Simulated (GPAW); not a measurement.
The Li K edge of atom 2 in Li2O (Fm-3m), with 4 O at 2.00 Å (tetrahedral, site symmetry -43m), was computed in 2 ways: full core hole (charged cell) and no core hole. Program and functional: GPAW, PBE, Gaussian full width 0.9 eV up to 4 eV, rising linearly to 3.5 eV at 25 eV; cells of 3 and 24 atoms (the run without a hole in the smaller).

Each run is counted from its own lowest empty level or Fermi level and scaled to a mean of 1 over its first 20 eV.

```
E (eV)  run 1  run 2
  -2.0   0.00   0.00
  -1.5   0.00   0.00
  -1.0   0.00   0.00
  -0.5   0.01   0.03
   0.0   0.06   0.23
   0.5   0.20   0.87
   1.0   0.35   1.89
   1.5   0.47   2.48
   2.0   0.55   1.44
   2.5   0.51   0.56
   3.0   0.36   0.78
   3.5   0.18   0.77
   4.0   0.05   0.74
   4.5   0.12   2.09
   5.0   0.56   3.58
   5.5   1.07   3.29
   6.0   1.22   1.91
   6.5   1.44   1.16
   7.0   2.09   0.87
   7.5   2.71   0.57
   8.0   2.79   0.46
   8.5   2.28   0.51
   9.0   1.55   0.48
   9.5   0.98   0.38
  10.0   0.75   0.32
  10.5   0.75   0.37
  11.0   0.79   0.47
  11.5   0.83   0.58
  12.0   0.92   0.72
  12.5   1.00   0.82
  13.0   1.03   0.85
  13.5   1.01   0.82
  14.0   0.96   0.75
  14.5   0.89   0.67
  15.0   0.80   0.65
  15.5   0.74   0.71
  16.0   0.74   0.84
  16.5   0.82   0.96
  17.0   0.94   1.03
  17.5   1.08   1.00
  18.0   1.23   0.91
  18.5   1.37   0.81
  19.0   1.48   0.71
  19.5   1.55   0.63
  20.0   1.55   0.56
  20.5   1.51   0.50
  21.0   1.43   0.44
  21.5   1.32   0.40
  22.0   1.19   0.35
  22.5   1.04   0.32
  23.0   0.90   0.29
  23.5   0.78   0.27
  24.0   0.70   0.25
  24.5   0.64   0.25
  25.0   0.60   0.25
  25.5   0.57   0.25
  26.0   0.53   0.25
  26.5   0.48   0.24
  27.0   0.43   0.24
  27.5   0.38   0.23
  28.0   0.34   0.22
  28.5   0.31   0.22
  29.0   0.29   0.22
  29.5   0.28   0.22
```

Question: Which run is which?

Run 1: no core hole (area from −2 to 6 eV 2.6, main maxima 2.1 eV (0.55), 7.8 eV (2.84), 13.0 eV (1.03) and 19.8 eV (1.56)). Run 2: full core hole (charged cell) (area from −2 to 6 eV 9.9, main maxima 1.4 eV (2.48), 3.2 eV (0.86), 5.2 eV (3.71) and 17.1 eV (1.03)). With each curve scaled to its own mean, the area from −2 to 6 eV with the hole is 9.9 against 2.6, and the centre of weight from −1 to 20 eV moves by -2.7 eV: the hole pulls the absorber's empty states down.

Measured cost of the runs behind these results (GPAW, PBE, Li2O, cutoff 500 eV), all on 4 MPI ranks of Intel Xeon Platinum 8559C (Emerald Rapids), shared host:

| run | atoms | k-mesh | spectrum's k-mesh | empty bands | core hole | wall time |
| --- | --- | --- | --- | --- | --- | --- |
| SCF | 3 | 9×9×9 | – | – | – | 5.3 s |
| core-level spectrum | 3 | 9×9×9 | 8×8×8 | 18 | – | 9.6 s |
| core-level spectrum | 24 | 4×4×4 | 4×4×4 | 119 | FCH | 96 s |

[Banner, clock and machine lines of the logs are left out without a mark of their own.]

[Logs are printed without paths, hosts, clocks, repeated set-up lines and the standing remarks that a program may print on its own settings, such as how far it seeks lower states.]

[Hosts, paths, dates, database ids (printed as entryN), source tags and the programs' standing remarks are cut or masked in the printed files.]

[Lists of maxima count a maximum above −3 eV only where it reaches 4 % of the highest in the window and stands out from its surroundings by 2 % of it (1.5 % where it reaches 55 %); shoulders and weaker maxima are passed over, and of the rest the first, up to two pre-edge ones and the few strongest are named.]
